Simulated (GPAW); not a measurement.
# Optical spectrum of MoS2, level by level

Aim: to see which settings the spectrum of MoS2 depends on, and what each costs. The cell comes from an older database entry, whose edges can differ from later determinations, mostly by under a per cent.

Calculated with GPAW 26.7.0; DFT, PBE, plane-wave PAW (GPAW data sets), scalar-relativistic, RPA, optical limit.

The database entry behind the starting cell differs from later determinations by our own check (about 0.3 % long), so it need not match the best structure at ambient conditions.

## 1. The structure

Symmetry: P6_3/mmc, No. 194, hexagonal system. Conventional cell: a = 3.169 Å, b = 3.169 Å, c = 12.324 Å, α = 90.00°, β = 90.00°, γ = 120.00°. Nearest to Mo lie 6 S at 2.41 Å. Nearest to S lie 3 Mo at 2.41 Å. Farther neighbours and most contacts between anions are not listed.

Structure file:

```
Mo S
1.0
     3.16900    0.00000    0.00000
    -1.58450    2.74443    0.00000
     0.00000    0.00000   12.32400
Mo S
2 4
Direct
  0.66667 0.33333 0.75000
  0.33333 0.66667 0.25000
  0.66667 0.33333 0.37700
  0.33333 0.66667 0.87700
  0.66667 0.33333 0.12300
  0.33333 0.66667 0.62300
```

## 2. Dielectric function, RPA

Transitions between filled and empty bands, summed over the zone, give the optical response, so mesh, band count and broadening shape it.

The induced potential is part of this response.

File df.py:

```python
from gpaw.response.df import DielectricFunction

df = DielectricFunction('full.gpw', frequencies={'type': 'nonlinear', 'domega0': 0.03, 'omega2': 8},
                        ecut=70,
                        eta=0.12,
                        nbands=83,
                        txt='df.txt')
for direction in ['x', 'z']:
    df.get_dielectric_function(xc='RPA', direction=direction, filename=f'df_{direction}.csv')
```

Command:

```
$ OMP_NUM_THREADS=1 python df.py
```

Numbers of over 12 decimals in the logs are rounded to 6 here.

What it wrote:

```text
Using integrator: PointIntegrator
NonLinearFrequencyDescriptor(from 0.000 to 91.912 eV, 533 points)
Nonperiodic BCs:  [False False False]
Using integrator: PointIntegrator
NonLinearFrequencyDescriptor(from 0.000 to 91.912 eV, 533 points)
Nonperiodic BCs:  [False False False]

Calculating chi0 body with:
    Ground state adapter containing:
    Number of spins: 1
    Number of kpoints: 432
    Number of irreducible kpoints: 50
    Number of completely occupied states: 26
    Number of partially occupied states: 26

    Linear response parametrization:
    q_c: [0.0, 0.0, 0.0]
[...]
Calculating chi0 optical extensions with:
    Ground state adapter containing:
    Number of spins: 1
    Number of kpoints: 432
    Number of irreducible kpoints: 50
    Number of completely occupied states: 26
    Number of partially occupied states: 26

    Linear response parametrization:
    Number of frequency points: 533
    Planewave cutoff: 70.0
    Number of bands: 83
    Number of planewaves: 149
    Broadening (eta): 0.12
Integrating chi0 head and wings.

Symmetries of q_c:
    Direct symmetries (Uq -> q): 12
    Indirect symmetries (TUq -> q): 0
In total 12 allowed symmetries.

50 groups of equivalent kpoints. 88.425926% reduction.

Integral kind: spectral function wings
```

The job ended after 94 s (1 thread of Arm Neoverse V1, shared host; peak memory 0.82 GiB).

Read-outs, printed or worked out from the files:

* electronic dielectric constant ε∞, mean over x, y and z (by symmetry where fewer were run): 11.05
* main peak of Im epsilon, first axis: 2.999 eV

Values under the direct gap are tails of Lorentzian lines. Table of Im ε by photon energy; read off at these points:

| photon energy (eV) | E ∥ x | E ∥ z |
| --- | --- | --- |
| 0.000 | 0 | 0 |
| 0.250 | 0.0714 | 0.0144 |
| 0.500 | 0.151 | 0.0300 |
| 0.750 | 0.251 | 0.0484 |
| 1.000 | 0.395 | 0.0721 |
| 1.250 | 0.652 | 0.105 |
| 1.500 | 1.42 | 0.159 |
| 1.750 | 3.41 | 0.260 |
| 2.000 | 4.99 | 0.524 |
| 2.250 | 9.46 | 1.61 |
| 2.500 | 14.9 | 4.72 |
| 2.750 | 20.7 | 4.76 |
| 3.000 | 23.1 | 3.39 |
| 3.250 | 19.2 | 3.68 |
| 3.500 | 14.4 | 2.83 |
| 3.750 | 13.5 | 2.75 |
| 4.000 | 14.5 | 3.28 |
| 4.250 | 13.8 | 2.64 |
| 4.500 | 11.8 | 2.58 |
| 4.750 | 11.0 | 2.30 |
| 5.000 | 9.20 | 2.24 |
| 5.250 | 9.42 | 2.48 |
| 5.500 | 8.97 | 2.53 |
| 5.750 | 7.36 | 2.42 |
| 6.000 | 6.50 | 2.84 |
| 6.250 | 5.86 | 2.69 |
| 6.500 | 5.76 | 2.46 |
| 6.750 | 5.07 | 2.83 |
| 7.000 | 4.48 | 3.08 |
| 7.250 | 4.22 | 3.52 |
| 7.500 | 3.71 | 4.01 |
| 7.750 | 3.53 | 4.20 |
| 8.000 | 2.64 | 3.25 |
| 8.250 | 2.06 | 3.33 |
| 8.500 | 1.88 | 2.84 |
| 8.750 | 2.12 | 3.12 |
| 9.000 | 2.38 | 4.06 |
| 9.250 | 3.12 | 5.38 |
| 9.500 | 2.81 | 7.01 |
| 9.617 | 3.19 | 7.43 |
| 9.750 | 3.70 | 7.11 |
| 10.000 | 3.91 | 7.20 |
| 10.250 | 3.89 | 7.15 |
| 10.500 | 4.07 | 6.71 |
| 10.591 | 4.19 | 6.17 |
| 10.750 | 3.96 | 5.53 |
| 11.000 | 3.88 | 5.68 |
| 11.250 | 4.12 | 5.78 |
| 11.500 | 3.37 | 5.46 |
| 11.750 | 2.76 | 5.46 |
| 12.000 | 2.88 | 4.50 |
| 12.250 | 2.68 | 3.77 |
| 12.500 | 2.34 | 3.64 |
| 12.750 | 2.35 | 3.25 |
| 13.000 | 2.48 | 2.99 |
| 13.250 | 2.23 | 2.22 |
| 13.500 | 1.78 | 1.85 |
| 13.750 | 1.83 | 1.78 |

The Im ε (E ∥ x) has its highest peak at 3.02 eV. 

## 3. ALDA kernel with scissors of 2 eV

The adiabatic LDA kernel adds short-range exchange and correlation to the response; in crystals it binds no excitons.

This step: DFT, PBE, plane-wave PAW (GPAW data sets), scalar-relativistic, linear-response TDDFT with the ALDA kernel, optical limit (GPAW 26.7.0).

df.py: that of step 2 with these lines changed.

```diff
@@ -6,4 +6,5 @@
                         nbands=83,
+                        eshift=2,
                         txt='df.txt')
 for direction in ['x', 'z']:
-    df.get_dielectric_function(xc='RPA', direction=direction, filename=f'df_{direction}.csv')
+    df.get_dielectric_function(xc='ALDA', direction=direction, filename=f'df_{direction}.csv')
```

Command:

```
$ OMP_NUM_THREADS=1 python df.py
```

What it wrote:

```text
Using integrator: PointIntegrator
NonLinearFrequencyDescriptor(from 0.000 to 91.912 eV, 533 points)
Nonperiodic BCs:  [False False False]
Using integrator: PointIntegrator
NonLinearFrequencyDescriptor(from 0.000 to 91.912 eV, 533 points)
Nonperiodic BCs:  [False False False]

Calculating chi0 body with:
    Ground state adapter containing:
    Number of spins: 1
    Number of kpoints: 432
    Number of irreducible kpoints: 50
    Number of completely occupied states: 26
    Number of partially occupied states: 26

    Linear response parametrization:
    q_c: [0.0, 0.0, 0.0]
[...]
Calculating chi0 optical extensions with:
    Ground state adapter containing:
    Number of spins: 1
    Number of kpoints: 432
    Number of irreducible kpoints: 50
    Number of completely occupied states: 26
    Number of partially occupied states: 26

    Linear response parametrization:
    Number of frequency points: 533
    Planewave cutoff: 70.0
    Number of bands: 83
    Number of planewaves: 149
    Broadening (eta): 0.12
Integrating chi0 head and wings.

Symmetries of q_c:
    Direct symmetries (Uq -> q): 12
    Indirect symmetries (TUq -> q): 0
In total 12 allowed symmetries.

50 groups of equivalent kpoints. 88.425926% reduction.

Integral kind: spectral function wings
```

The job ended after 2 min (1 thread; peak memory 1.7 GiB).

Read-outs, printed or worked out from the files:

| Item | Value |
| --- | --- |
| electronic dielectric constant ε∞, mean over x, y and z (by symmetry where fewer were run) | 8.012 |
| main peak of Im epsilon, first axis | 4.814 eV |

The runs together, line E ∥ x. Table of Im ε, E ∥ x by photon energy; read off at these points:

| photon energy (eV) | base run | ALDA kernel with scissors of 2 eV |
| --- | --- | --- |
| 0.00 | 0 | 0 |
| 0.50 | 0.151 | 0.0319 |
| 1.00 | 0.395 | 0.0678 |
| 1.50 | 1.42 | 0.113 |
| 2.00 | 4.99 | 0.179 |
| 2.50 | 14.9 | 0.288 |
| 3.00 | 23.1 | 0.521 |
| 3.50 | 14.4 | 1.63 |
| 4.00 | 14.5 | 5.80 |
| 4.50 | 11.8 | 17.2 |
| 4.79 | 11.0 | 23.3 |
| 5.00 | 9.20 | 22.9 |
| 5.50 | 8.97 | 13.8 |
| 6.00 | 6.50 | 14.9 |
| 6.50 | 5.76 | 12.3 |
| 7.00 | 4.48 | 9.62 |
| 7.50 | 3.71 | 9.27 |
| 8.00 | 2.64 | 6.67 |
| 8.50 | 1.88 | 5.68 |
| 9.00 | 2.38 | 4.49 |
| 9.50 | 2.81 | 3.68 |
| 10.00 | 3.91 | 2.52 |
| 10.50 | 4.07 | 1.85 |
| 10.59 | 4.19 | 1.94 |
| 11.00 | 3.88 | 2.46 |
| 11.50 | 3.37 | 3.01 |
| 12.00 | 2.88 | 4.12 |
| 12.50 | 2.34 | 4.27 |
| 13.00 | 2.48 | 4.06 |
| 13.50 | 1.78 | 3.42 |

ε∞ goes from 11.0 to 8.01 and the main peak goes from 3.00 to 4.81 eV, at 1.3 times the base run's time. Kernel and scissors change together here, so their effects are mixed.

## 4. What came out

```yaml
electronic_dielectric_constant_eps_infinity_mean_over_x_y_and_z_by_symmetry_where_fewer_were_run_rpa: 11.0
main_peak_of_im_epsilon_first_axis: 3.00 eV
```

In words: ε∞ moves in “ALDA kernel with scissors of 2 eV” (-27 %). Local fields change the static value along x from 14.62 to 13.63 (-7 %). In the base spectrum excitons and phonon-assisted transitions are missing; PBE gaps are as a rule too small, which pulls the onset down and ε∞ up. The sum runs over mesh points, so small or evenly spaced maxima can still be ripples of the mesh. In this version of GPAW the matrix elements of the optical limit are incomplete, which can lower ε − 1 by up to a tenth where first-row anions or d states rule, and shift it by more in d metals.

[Machine, clock and banner lines and Python warnings are left out of the logs.]

[Logs are printed without paths, hosts, clocks, repeated set-up lines and the standing remarks that a program may print on its own settings, such as how far it seeks lower states.]

[Hosts, paths, dates, database ids (printed as entryN), source tags and the programs' standing remarks are cut or masked in the printed files.]
